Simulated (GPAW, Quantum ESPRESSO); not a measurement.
# Near-edge structure at the O K edge of Ca3SnO (Pm-3m), part 4 of 4

Do two independent programs agree on the O K edge of Ca3SnO (Pm-3m)? The same cell and functional are run with XSpectra and with GPAW.

Quantum ESPRESSO 7.5 and GPAW 26.7.0; core-hole supercells, plane-wave PAW LDA.

So far. Step 10 (Ground state of the crystal (GPAW)): The mesh shows no gap, so the system is treated as a metal and the core electron is put at the Fermi level (neutral cell). Step 11 (Spectrum without a core hole, O atom 5 (GPAW)): Main maxima below 24 eV (height): 1.7 eV (1.56), 5.2 eV (3.00), 7.7 eV (1.48), 14.6 eV (0.86) and 21.2 eV (0.89). 

### Step 13. Spectrum with XCH, O atom 5 (GPAW)

Level of this step: X-ray absorption from dipole matrix elements to empty bands, plane-wave PAW LDA (GPAW).

The holes are 6.8 Å apart. The excited electron is kept in the cell, where it fills the lowest empty states and screens the hole. After the field has converged, empty bands are computed with the density fixed and the dipole matrix elements are summed.

Contents of xas.py:

```python
import numpy as np
from ase import Atoms
from ase.parallel import parprint, paropen
from gpaw import GPAW, PW, FermiDirac, Mixer, MixerDif, setup_paths
from gpaw.test import gen
setup_paths.insert(0, '.')
gen('O', name='fch1s', xcname='LDA', corehole=(1, 0, 1), write_xml=True)
from gpaw.mpi import world
world.barrier()

atoms = Atoms('Sn2Ca6O2',
    cell=[[4.834, 0, 4.834],
     [0, 4.834, 4.834],
     [0, -4.834, 4.834]],
    scaled_positions=[[0, 0, 0],
     [0, 0.5, 0.5],
     [0.5, 0, 0.5],
     [0.5, 0.5, 0],
     [0.5, 0, 0],
     [0.5, 0.5, 0.5],
     [0, 0.5, 0],
     [0, 0, 0.5],
     [0.5, 0.25, 0.75],
     [0.5, 0.75, 0.25]],
    pbc=True)
atoms.calc = calc = GPAW(legacy_gpaw=True, mode=PW(500, force_complex_dtype=True), xc='LDA', setups={8: 'fch1s'},
    kpts={'size': (5, 5, 5), 'gamma': True}, occupations=FermiDirac(0.1),
    charge=-1, mixer=Mixer(0.1, 5, 50), maxiter=150,
    convergence={'density': 0.0001, 'eigenstates': 1e-6}, txt='scf.txt')
energy = atoms.get_potential_energy() + calc.get_reference_energy()
ef = calc.get_fermi_level()
out = dict(energy=energy, fermi=ef, forces=atoms.get_forces().tolist())
parprint(f'all-electron energy {energy:.4f} eV, Fermi level {ef:.4f} eV')
ev = np.array([[calc.get_eigenvalues(k, s) for k in range(len(calc.get_ibz_k_points()))] for s in range(calc.get_number_of_spins())])
out['homo'], out['lumo'], out['counts'] = ev[ev < ef].max(), ev[ev > ef].min(), sorted(set((ev < ef).sum((0, 2)).tolist()))
out['filled'] = (ev[:, 0] < ef).sum(1).tolist()

from ase.units import Ha
from gpaw.xas import dipole_matrix_elements
nb = int(calc.get_number_of_electrons() / 2) + 137
top, nb = nb, nb + 8 + nb // 12
nscf = calc.fixed_density(kpts={'size': (7, 7, 7), 'gamma': True}, nbands=nb,
    convergence={'bands': top, 'eigenstates': 1e-5}, maxiter=60, txt='nscf.txt')
cell = atoms.cell.array
ops = [cell.T @ U.T @ np.linalg.inv(cell.T) for U in nscf.wfs.kd.symmetry.op_scc]
E = np.arange(-6, 34, 0.1)
fwhm = np.interp(E, [4, 25], [0.9, 3.5])
Y, X, zero, highest = 0, 0, 1e9, 1e9
for spin in range(nscf.get_number_of_spins()):
    wfs = nscf.wfs
    A = dipole_matrix_elements(wfs.setups[8])
    eps = np.zeros((wfs.kd.nibzkpts, nb))
    d = np.zeros((3, A.shape[1], wfs.kd.nibzkpts, nb), complex)
    for kpt in wfs.kpt_u:
        if kpt.s == spin and 8 in kpt.P_ani:
            eps[kpt.k] = kpt.eps_n * Ha
            d[:, :, kpt.k] = (kpt.weight * wfs.nspins / 2) ** 0.5 * np.inner(A, kpt.P_ani[8])
    world.sum(eps)
    world.sum(d)
    T = np.einsum('amkn,bmkn->abkn', d, d.conj()).real
    T = sum(np.einsum('ai,ijkn,bj->abkn', R, T, R) for R in ops) / len(ops)
    empty = eps > ef
    zero, highest = min(zero, eps[empty].min()), min(highest, eps[:, top - 1].min())
    lines = [(eps, T, empty)] if spin == 0 else lines + [(eps, T, empty)]
for eps, T, empty in lines:
    f = np.einsum('aakn->akn', T).reshape(3, -1)
    x = eps.ravel() - zero
    w = np.interp(x, E, fwhm) / 2.35482
    g = np.exp(-0.5 * ((E[:, None] - x) / w) ** 2) / (w * (2 * np.pi) ** 0.5)
    Y = Y + (f * empty.ravel()) @ g.T
    X = X + (f * ~empty.ravel()) @ g.T
out.update(E=E.round(2).tolist(), xas=Y.tolist(), xes=X.tolist(), zero=zero, valid=highest - zero, nk=len(eps), nb=nb)
for i in range(0, len(E), 10):
    parprint(f'{E[i]:7.2f}', *(f'{v:10.3e}' for v in Y[:, i]))
import json
with paropen('out.json', 'w') as f:
    json.dump(out, f)
```

Command:

```sh
$ OMP_NUM_THREADS=1 mpirun -n 4 gpaw python xas.py
```

Numbers of over 12 decimals in the logs are rounded to 6 here.

The log of the run:

```text
Input parameters:
  charge: -1
  convergence: {density: 0.0001,
                eigenstates: 1e-06}
  kpts: {gamma: True,
         size: (5, 5, 5)}
  maxiter: 150
  mixer: {backend: pulay,
          beta: 0.1,
          method: separate,
          nmaxold: 5,
          weight: 50}
  mode: {ecut: 500.0,
         force_complex_dtype: True,
         name: pw}
  occupations: {fixmagmom: False,
                name: fermi-dirac,
                width: 0.1}
  setups: {8: fch1s}

Initialize ...

[... PAW data sets ...]

Reference energy: -450034.800159  # eV

Spin-paired calculation

[... convergence settings ...]
Symmetries present (total): 24
  [... symmetry matrices ...]

125 k-points: 5 x 5 x 5 Monkhorst-Pack grid
10 k-points in the irreducible part of the Brillouin zone
       k-points in crystal coordinates                weights
   0:     0.00000000    0.00000000    0.00000000          1/125
   1:     0.20000000    0.20000000    0.00000000          8/125
   2:     0.20000000    0.20000000    0.20000000          6/125
   3:     0.40000000    0.20000000   -0.20000000         24/125
   4:     0.40000000    0.20000000    0.20000000         12/125
   5:     0.40000000    0.40000000   -0.40000000         12/125
   6:     0.40000000    0.40000000   -0.20000000         24/125
   7:     0.40000000    0.40000000    0.00000000          8/125
   8:     0.40000000    0.40000000    0.20000000         24/125
   9:     0.40000000    0.40000000    0.40000000          6/125

Wave functions: Plane wave expansion
  Cutoff energy: 500.000 eV
  Number of coefficients (min, max): 5706, 5769
  Pulay-stress correction: 0.000000 eV/Ang^3 (de/decut=0.000000)
  Using FFTW library
  Wavefunction extrapolation:
    Improved wavefunction reuse through dual PAW basis

Occupation numbers: Fermi-Dirac:
  width: 0.1000  # eV

Eigensolver
   Davidson(niter=2)

Densities:
  Coarse grid: 36*36*36 grid
  Fine grid: 72*72*72 grid
  Total Charge: 0.000000

Density mixing:
  Method: separate
  Backend: pulay
  Linear mixing parameter: 0.1
  old densities: 5
  Width of damping distribution: 1.1
  Damping of long wavelength oscillations: 50

[... Hamiltonian set-up ...]
Number of atoms: 10
Number of atomic orbitals: 56
Number of bands in calculation: 56
Number of valence electrons: 101
Bands to converge: occupied

... initialized

Initializing position-dependent things.

Density initialized from atomic densities
Creating initial wave functions:
  56 bands from LCAO basis set

                O
               Ca
             O
                Ca
        Sn
             Ca
          Ca
               Ca
       Ca

        Sn

Atomic positions and initial magnetic moments

Positions:
   0 Sn     0.000000    0.000000    0.000000    ( 0.0000,  0.0000,  0.0000)
   1 Sn     0.000000    0.000000    4.834000    ( 0.0000,  0.0000,  0.0000)
   2 Ca     2.417000   -2.417000    4.834000    ( 0.0000,  0.0000,  0.0000)
   3 Ca     2.417000    2.417000    4.834000    ( 0.0000,  0.0000,  0.0000)
   4 Ca     2.417000    0.000000    2.417000    ( 0.0000,  0.0000,  0.0000)
   5 Ca     2.417000    0.000000    7.251000    ( 0.0000,  0.0000,  0.0000)
   6 Ca     0.000000    2.417000    2.417000    ( 0.0000,  0.0000,  0.0000)
   7 Ca     0.000000   -2.417000    2.417000    ( 0.0000,  0.0000,  0.0000)
   8 O      2.417000   -2.417000    7.251000    ( 0.0000,  0.0000,  0.0000)
   9 O      2.417000    2.417000    7.251000    ( 0.0000,  0.0000,  0.0000)

Unit cell:
           periodic     x           y           z      points  spacing
  1. axis:    yes    4.834000    0.000000    4.834000    36     0.1343
  2. axis:    yes    0.000000    4.834000    4.834000    36     0.1551
  3. axis:    yes    0.000000   -4.834000    4.834000    36     0.1551

  Lengths:   6.836308   6.836308   6.836308
  Angles:   90.000000  60.000000  60.000000

Effective grid spacing dv^(1/3) = 0.1692

iter:   1   -73.852084
iter:   2   -71.285616   -0.33  -1.23
iter:   3   -67.604652   -0.63  -1.33
iter:   4   -67.507288   -1.39  -1.51
iter:   5   -67.416978   -1.92  -1.59
iter:   6   -67.418097   -1.86  -1.89
iter:   7   -67.365530   -2.26  -2.34
iter:   8   -67.369533   -2.74  -2.53
iter:   9   -67.382091c  -2.51  -2.73
iter:  10   -67.376462c  -2.86  -2.74
iter:  11   -67.379243c  -3.22  -3.22
iter:  12   -67.381707c  -3.13  -3.18
iter:  13   -67.383133c  -3.54  -3.22
iter:  14   -67.384335c  -3.62  -3.37
iter:  15   -67.385187c  -3.80  -3.69
iter:  16   -67.385819c  -3.86  -3.63
iter:  17   -67.386436c  -3.93  -3.85
iter:  18   -67.386723c  -4.22  -3.93
iter:  19   -67.386992c  -4.32  -3.97
iter:  20   -67.387108c  -4.52  -4.24c
iter:  21   -67.387229c  -4.66  -4.25c
iter:  22   -67.387318c  -4.76  -4.39c
iter:  23   -67.387372c  -5.11  -4.74c
iter:  24   -67.387409c  -5.04  -4.91c
iter:  25   -67.387452c  -5.14  -4.85c
iter:  26   -67.387476c  -5.32  -5.14c
[...]
iter:  30   -67.387503c  -5.72  -5.35c
iter:  31   -67.387504c  -5.73  -4.87c
iter:  32   -67.387507c  -5.88  -5.18c
iter:  33   -67.387511c  -6.08c -5.71c

Converged after 33 iterations.

Dipole moment: (0.000000, -0.587133, 0.000000) |e|*Ang

Energy contributions relative to reference atoms: (reference = -450034.800159)

Kinetic:        +34.946555
Potential:      -20.418010
External:        +0.000000
XC:             -78.260357
Entropy (-ST):   -0.150162
Local:           -3.580618
SIC:             +0.000000
--------------------------
Free energy:    -67.462592
Extrapolated:   -67.387511

Showing only first 2 kpts
 Kpt  Band  Eigenvalues  Occupancy
  0    48      6.29064    1.99909
  0    49      6.29064    1.99909
  0    50      6.31982    1.99878
  0    51      6.31987    1.99878

  1    48      5.51341    2.00000
  1    49      5.51343    2.00000
  1    50      6.89233    1.68486
[...]
Fermi level: 7.05997

No gap
No difference between direct/indirect transitions

Forces in eV/Ang:
  0 Sn   -0.00000    0.00000   -0.00000
  1 Sn   -0.00000   -0.00000    0.00000
  2 Ca    0.00000    0.00000   -0.90074
  3 Ca    0.00000    0.00000    0.90074
  4 Ca    0.00000   -0.90074   -0.00000
  5 Ca   -0.00000    0.90074    0.00000
  6 Ca   -0.90074    0.00000   -0.00000
  7 Ca    0.90074   -0.00000    0.00000
  8 O     0.00000    0.00000    0.00000
  9 O    -0.00000    0.00000   -0.00000
Scalar-relativistic atomic LDA calculation for O (Oxygen, Z=8)
Core hole in 1s state (1s occupation: 1.0)
300 radial gridpoints.
|------------------------------------------------|
|------------------------------------------------|
[... the atom generator's iteration count ...]

Energy contributions:
-------------------------
Kinetic:      +54.046737
XC:            -5.876031
Potential:   -102.458324
-------------------------
Total:        -54.287618

state      eigenvalue         ekin         rmax
-----------------------------------------------
1s^1.0 :   -21.731873    30.611423        0.127
2s^2.0 :    -1.594915     4.066245        0.801
2p^4.0 :    -1.067100     3.825706        0.682
-----------------------------------------------
(units: Bohr and Hartree)

Generating PAW setup
Kinetic energy of the core from tauc = 30.636371
Cutoffs:
rc(s)=1.300
rc(p)=1.130
rc(d)=1.170
rc(vbar)=1.300
rc(comp)=1.260
rc(nct)=1.300

Kinetic energy of the core states: 30.611423
Charge: 1.0
Core electrons: 1.0
Valence electrons: 6.0
Pseudo-core charge: 0.000198
Shape function alpha=6.299
Pseudo-electron charge 5.280306
state    eigenvalue         norm
--------------------------------
2s(2) :    -1.594915     1.065643
*s    :    -0.594915
2p(4) :    -1.067100     0.787205
*p    :    -0.067100
*d    :     0.000000
--------------------------------

Diagonalizing with gridspacing h=0.050

state   all-electron     PAW
-------------------------------
2s:      -1.594915    -1.596334
2p:      -1.067100    -1.073375
*d:                   -0.060686
*f:                   -0.013559
-------------------------------
all-electron energy -450102.1877 eV, Fermi level 7.0600 eV
[...]
31.00  6.070e-05  6.070e-05  6.070e-05
  32.00  5.883e-05  5.883e-05  5.883e-05
  33.00  5.299e-05  5.299e-05  5.299e-05
```

The O K spectrum, O atom 5, excited-electron core hole (neutral cell) (energy from the lowest empty level; intensity scaled to a mean of 1 over the first 20 eV):

```
E (eV)  intensity
 -2.00       0.00
 -1.25       0.00
 -0.50       0.11
  0.25       1.33
  1.00       1.81
  1.75       1.39
  2.50       0.73
  3.25       2.06
  4.00       2.65
  4.75       1.78
  5.50       0.58
  6.25       0.97
  7.00       0.95
  7.75       0.54
  8.50       0.42
  9.25       0.48
 10.00       0.53
 10.75       0.54
 11.50       0.58
 12.25       0.73
 13.00       0.90
 13.75       0.96
 14.50       0.94
 15.25       0.88
 16.00       0.84
 16.75       0.80
 17.50       0.80
 18.25       0.85
 19.00       0.95
 19.75       1.01
 20.50       0.99
 21.25       0.93
 22.00       0.87
 22.75       0.82
 23.50       0.79
 24.25       0.77
 25.00       0.77
 25.75       0.78
 26.50       0.81
 27.25       0.83
```

Main maxima below 24 eV (height): 0.8 eV (1.89), 3.7 eV (2.80), 6.6 eV (1.10), 13.9 eV (0.96) and 20.0 eV (1.01). 

The total-energy difference is 535.19 eV. With the free-atom term of -8.83 eV for this edge, the photon energy is 526.36 eV.

### Step 14. The two programs side by side

The line shapes differ (Lorentzian half width 0.4 eV up to 4 eV, rising linearly to 1.75 eV at 25 eV (not a setting of the program: the run's 0.4 eV curve was folded afterwards with a further Lorentzian above 4 eV), against Gaussian full width 0.9 eV up to 4 eV, rising linearly to 3.5 eV at 25 eV), so both get a further Gaussian of 1.5 eV full width before they are compared; the Lorentzian tails remain.

```
E (eV)  XSpectra  GPAW
 -2.00      0.12  0.00
 -1.25      0.24  0.07
 -0.50      0.57  0.42
  0.25      1.12  1.12
  1.00      1.44  1.52
  1.75      1.39  1.34
  2.50      1.40  1.29
  3.25      1.80  1.87
  4.00      2.05  2.20
  4.75      1.69  1.67
  5.50      1.16  1.03
  6.25      0.97  0.89
  7.00      0.88  0.83
  7.75      0.71  0.62
  8.50      0.60  0.48
  9.25      0.58  0.48
 10.00      0.60  0.52
 10.75      0.63  0.55
 11.50      0.67  0.61
 12.25      0.74  0.74
 13.00      0.82  0.86
 13.75      0.85  0.93
 14.50      0.85  0.93
 15.25      0.83  0.89
 16.00      0.81  0.84
 16.75      0.80  0.81
 17.50      0.79  0.82
 18.25      0.81  0.87
 19.00      0.85  0.94
 19.75      0.86  0.98
 20.50      0.85  0.98
 21.25      0.81  0.93
 22.00      0.78  0.88
 22.75      0.74  0.83
 23.50      0.71  0.79
 24.25      0.69  0.77
 25.00      0.68  0.77
 25.75      0.68  0.79
 26.50      0.69  0.81
 27.25      0.69  0.83
```

```
                                                                          XSpectra        GPAW
                                                k mesh of the spectrum       6×6×6       7×7×7
                                                           cutoff (eV)         680         500
highest intensity below 16 eV after the common broadening, eV (height)  3.9 (2.05)  3.9 (2.21)
                                    zero, corrected photon energy (eV)       526.1       526.4
                                    core time, hole field and spectrum      24 min           –
```

### Step 15. What the core hole does

XSpectra's curves. Both curves are counted from their own zero, so only the shift of weight within the empty states shows.

```
E (eV)  no hole   XCH
  -2.0     0.05  0.09
  -1.0     0.08  0.19
   0.0     0.19  0.92
   1.0     0.73  1.60
   2.0     1.33  1.29
   3.0     1.24  1.41
   4.0     1.02  2.29
   5.0     2.29  1.50
   6.0     2.30  0.84
   7.0     1.14  0.99
   8.0     1.59  0.58
   9.0     0.78  0.52
  10.0     0.65  0.58
  11.0     0.58  0.59
  12.0     0.64  0.69
  13.0     0.63  0.95
  14.0     0.89  0.94
  15.0     0.93  0.84
  16.0     0.80  0.85
  17.0     0.67  0.78
  18.0     0.90  0.75
  19.0     0.70  0.88
  20.0     0.77  1.14
  21.0     1.07  0.87
  22.0     0.86  0.82
  23.0     0.78  0.86
  24.0     0.85  0.62
  25.0     0.69  0.76
  26.0     0.65  0.75
  27.0     0.82  0.68
  28.0     0.62  0.81
  29.0     0.71  0.84
  30.0     0.78  0.78
  31.0     0.86  0.75
  32.0     0.77  0.66
```

With each curve scaled to its own mean, the area from −2 to 6 eV with the hole is 9.6 against 8.1, and the centre of weight from −1 to 20 eV moves by -0.3 eV: the hole pulls the absorber's empty states down.

### Step 16. Outcome

```yaml
absorber_and_edge: O K, atom 5 of the ground-state input (counted from 1)
surroundings: 6 Ca at 2.42 Å (octahedral, site symmetry m-3m)
highest_intensity_below_16_ev_xspectra_narrow_line: 3.8 eV above the zero, height 2.40
photon_energy_of_the_zero_with_the_added_terms: 526.1 eV (raw 535.0 eV; LDA puts this hole about 4 eV below PBE, itself good to a few eV)
```

What this shows: The two programs agree closely: 9 % r.m.s. remains over the first 14 eV after a relative shift of 0.0 eV, and their photon-energy zeros differ by 0.2 eV. In XSpectra the O K edge of atom 5, with 6 Ca at 2.42 Å (octahedral, site symmetry m-3m), has its highest intensity of the first 16 eV at 3.8 eV above the zero, near 530 eV in photon energy (LDA puts this hole about 4 eV below PBE, itself good to a few eV), 2.4 times the mean level of the first 20 eV (Lorentzian half width 0.4 eV). In XSpectra: With each curve scaled to its own mean, the area from −2 to 6 eV with the hole is 9.6 against 8.1, and the centre of weight from −1 to 20 eV moves by -0.3 eV: the hole pulls the absorber's empty states down. In GPAW: With each curve scaled to its own mean, the area from −2 to 6 eV with the hole is 9.4 against 8.4, and the centre of weight from −1 to 20 eV moves by -0.3 eV (first and strongest maxima below 20 eV: 1.7 eV (1.56), 5.2 eV (3.00) and 7.7 eV (1.48) without the hole, 0.8 eV (1.89), 3.7 eV (2.80) and 6.6 eV (1.10) with it); the shape changes all the same, by 61 % r.m.s. 3 further runs of this session are left out of this account as redundant. The unit cell's mesh shows no gap over 0.35 eV. That is right for a metallic compound; for a small-gap or correlated insulator it would be the fault of the functional or of the assumed magnetic order, and the hole would be screened too well. Lifetime broadening is put in by hand, and intensities beyond about 20 eV depend on it and on the partial waves. The structure is a published determination, not relaxed.

[Banner, clock and machine lines of the logs are left out without a mark of their own.]

[Logs are printed without paths, hosts, clocks, repeated set-up lines and the standing remarks that a program may print on its own settings, such as how far it seeks lower states.]

[Hosts, paths, dates, database ids (printed as entryN), source tags and the programs' standing remarks are cut or masked in the printed files.]

[Lists of maxima count a maximum above −3 eV only where it reaches 4 % of the highest in the window and stands out from its surroundings by 2 % of it (1.5 % where it reaches 55 %); shoulders and weaker maxima are passed over, and of the rest the first, up to two pre-edge ones and the few strongest are named.]
